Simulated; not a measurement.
# H_i (8-fold void) in Be2C (Fm-3m): charge-transition levels and formation energies, part 2 of 2

Wanted: the transition levels of a hydrogen interstitial in Be2C (Fm-3m), from a cell of 81 host atoms with 1 H put in.

Place-levels on PBE runs: charge-transition levels and formation energies with image-charge correction and potential alignment at the atomic sites.

So far. Step 3 (place-levels, PBE): Under PBE the gap is 1.17 eV, (+1/0) 0.00 (with band filling), (0/−1) 0.16 eV.

## (3) place-levels, PBE (continued)

Limit set by the element alone; other compounds of these elements are not counted. Chemical potentials from the elements' reference states: Be 0.00 eV, C -0.83 eV, H 0.00 eV. Formation energies (Be-rich), with the Fermi level at the valence top and at the conduction bottom (gap 1.17 eV):

| charge | at valence top (eV) | at conduction bottom (eV) | correction included (eV) |
| --- | --- | --- | --- |
| +1 | 3.59 | 4.76 | -0.40 |
| 0 | 3.59 | 3.59 | 0.00 |
| −1 | 3.75 | 2.58 | 0.12 |

```tsv
Fermi level (eV)	lowest formation energy (eV)
0.00	3.59
0.11	3.59
0.21	3.54
0.32	3.43
0.43	3.32
0.53	3.22
0.64	3.11
0.75	3.00
0.85	2.90
0.96	2.79
1.06	2.68
1.17	2.58
```

Limit set by the element alone; other compounds of these elements are not counted. Chemical potentials from the elements' reference states: C 0.00 eV, Be -0.42 eV, H 0.00 eV. Formation energy by charge state (C-rich; gap 1.17 eV):

| charge | at valence top (eV) | at conduction bottom (eV) | correction included (eV) |
| --- | --- | --- | --- |
| +1 | 3.59 | 4.76 | -0.40 |
| 0 | 3.59 | 3.59 | 0.00 |
| −1 | 3.75 | 2.58 | 0.12 |

Fermi level (eV), lowest formation energy (eV) and a bar from the least value:
```
     0.00       3.59 ##############################
     0.11       3.59 ##############################
     0.21       3.54 #############################
     0.32       3.43 #########################
     0.43       3.32 ######################
     0.53       3.22 ###################
     0.64       3.11 ################
     0.75       3.00 #############
     0.85       2.90 #########
     0.96       2.79 ######
     1.06       2.68 ###
     1.17       2.58
```

## (4) Levels against the band edges, LDA

LDA on the same structure is run to see how far the result rests on the functional, though not on the errors that semilocal functionals share; the sampling changes too, to the zone centre alone, so differences hold both changes.

Input file qm1.lda/input.yaml:

```yaml
crystal:
  checkpoint: "../qm1.relax.run"
  host: checkpoint
total_charge: -1
basis:
  ecutwfc: 420
  xc_grid: 2
hamiltonian:
  xc: lda
kpoints:
  mp_grid: { grid: [1, 1, 1] }
scf:
  occupations: { method: fermi_dirac, width: 0.01 }
  max_iter: 60
output:
  forces: true
  eigenvalues: true
  charged_corrections:
    epsilon: 6.98
    static_epsilon: 14.93
    defect_position: [0.166667, 0.833333, 0.833333]
checkpoint:
  write: "../qm1.lda.run"
  compress: false
  write_wavefunctions: false
  write_every: 100000
```

Elapsed: 6.1 s, on 2 threads of Arm Neoverse V2, shared host; peak memory 0.61 GiB; 12 s of CPU time.

Input file levels.lda.yaml:

```yaml
host:
  run: host.lda.run
states: [qm1.lda.run, q0_M1.lda.run, qp1.lda.run]
geometry_from:
  qm1.lda.run: qm1.relax.run
  q0_M1.lda.run: q0_M1.relax.run
  qp1.lda.run: qp1.relax_smeared.run
chemical_potentials:
  H:
    energy: -15.478237
    dataset: "<sha256 of the dataset>"
```

Run with:

```console
$ dft place-levels levels.lda.yaml -- --threads 2 --pin off --max-ram 3768MiB
```

Numbers of over 12 decimals in the logs are rounded to 6 here.

Log:

```text
(+1/0) 0.022 eV beneath the valence edge (-0.052 eV without the band-filling correction), in the valence band
(0/-1) 0.161 eV above the valence edge, 0.914 eV under the conduction edge
formation energy of charge +1: +2.707 eV with the Fermi level at the valence edge
formation energy of charge 0: +2.684 eV with the Fermi level at the valence edge
formation energy of charge -1: +2.846 eV with the Fermi level at the valence edge
  edges by lda of host.levels_from (<dir>), its mesh sampled to repeats of 9.18 Å (the valence edge -0.000 eV and the conduction edge -1.292 eV from those of the host's own run), gap 1.075 eV; the host is sampled to repeats of 9.18 Å
[... the lines on each state left out ...]
```

Run time: 1.4 s. Hardware: 2 threads.

Under LDA the gap is 1.08 eV, (+1/0) -0.02 (outside the gap) (with band filling), (0/−1) 0.16 eV; the stage before (PBE, at other k-points) gave a gap of 1.17 eV and levels within 0.02 eV of these.

## (5) A changed set-up

A choice is tested by changing it alone.

levels.try0.yaml is levels.point.yaml with these lines changed:

```diff
+epsilon: 9.28
+static_epsilon: 19.86
```

Run with:

```console
$ dft place-levels levels.try0.yaml -- --threads 2 --pin off --max-ram 3768MiB
```

Log:

```text
[...]
(0/-1) 0.134 eV above the valence edge, 1.037 eV under the conduction edge
formation energy of charge +1: +3.587 eV with the Fermi level at the valence edge
formation energy of charge 0: +3.587 eV with the Fermi level at the valence edge
formation energy of charge -1: +3.721 eV with the Fermi level at the valence edge
[...]
[... the lines on each state left out ...]
```

Run time: 0.57 s. Hardware: 2 threads of Arm Neoverse V2, shared host.

The change: dielectric constants a third too high.

Levels in eV above the valence top; the changed ones are not the defect's:

|  | gap (eV) | (+1/0) | (0/−1) |
| --- | --- | --- | --- |
| changed | 1.17 | 0.00 | 0.13 |
| as set up | 1.17 | 0.00 | 0.16 |

The largest shift is 0.03 eV, band-filling terms included.

## (6) Cost and result

Levels between neighbouring charges, in eV above each run's own valence top:

|  | gap (eV) | (+1/0) | (0/−1) | CPU time a state at this stage (restarts are quicker than cold starts) |
| --- | --- | --- | --- | --- |
| PBE, 2×2×2 shifted mesh | 1.17 | 0.00 | 0.16 | 3.5 min |
| LDA on PBE structures, zone centre alone | 1.08 | -0.02 | 0.16 | 19 s |

## (7) What came out

- gap of the host: 1.17 eV (PBE)
- level (plus 1/0): 0.00 eV above the valence top (-0.57 eV above the valence top without the band-filling term)
- level (0/minus 1): 0.16 eV above the valence top
- lowest of the charges placed, just above the valence top (0.02 eV): 0
- lowest of the charges placed, just below the conduction bottom (0.02 eV): −1
- lowest formation energy at mid-gap of the charges run, Be-rich: 3.16 eV
- lowest formation energy at mid-gap of the charges run, C-rich: 3.16 eV

What this shows: Of the charges placed (−1, 0 and +1), the lowest changes at 0.16 eV (0/−1) above the valence top, in a gap of 1.17 eV. Charges below −1 were not placed, so these runs say nothing of levels that involve them. States placed: +1 at 0 μB; 0 at 1 μB; −1 at 0 μB. Other spin states or structures, where not listed, weren't placed. The program finds carriers beyond a band edge of the host and adds a band-filling term at charge +1 (-0.57 eV); steps to such a charge show no bound level, and a defect level inside a band would be read the same way. H is taken at its element; compounds, which aren't counted here, bound the chemical potentials and would shift these formation energies. Charge +1 ran without spin polarisation alone, with filled and empty levels under 1 eV apart; a triplet, if lower, would move its levels. Keep in mind: PBE makes the gap too small and tends to spread out bound carriers; force components of up to 0.76 eV/Å remain in a run at the final settings.

[Logs are printed without paths, hosts, clocks, repeated set-up lines and the standing remarks that a program may print on its own settings, such as how far it seeks lower states.]

[Hosts, paths, dates, database ids (printed as entryN), source tags and the programs' standing remarks are cut or masked in the printed files.]

[Where a table of states has a column of steps, it counts the stored structures, which are thinned; the runs took as many ionic steps or more.]

[A defect's name tells the site on which it was built; relaxed atoms can leave that site.]

[For some hosts the program warned that the k-mesh of the response run may be too coarse for force constants and the static dielectric constant; such warnings are not shown here.]
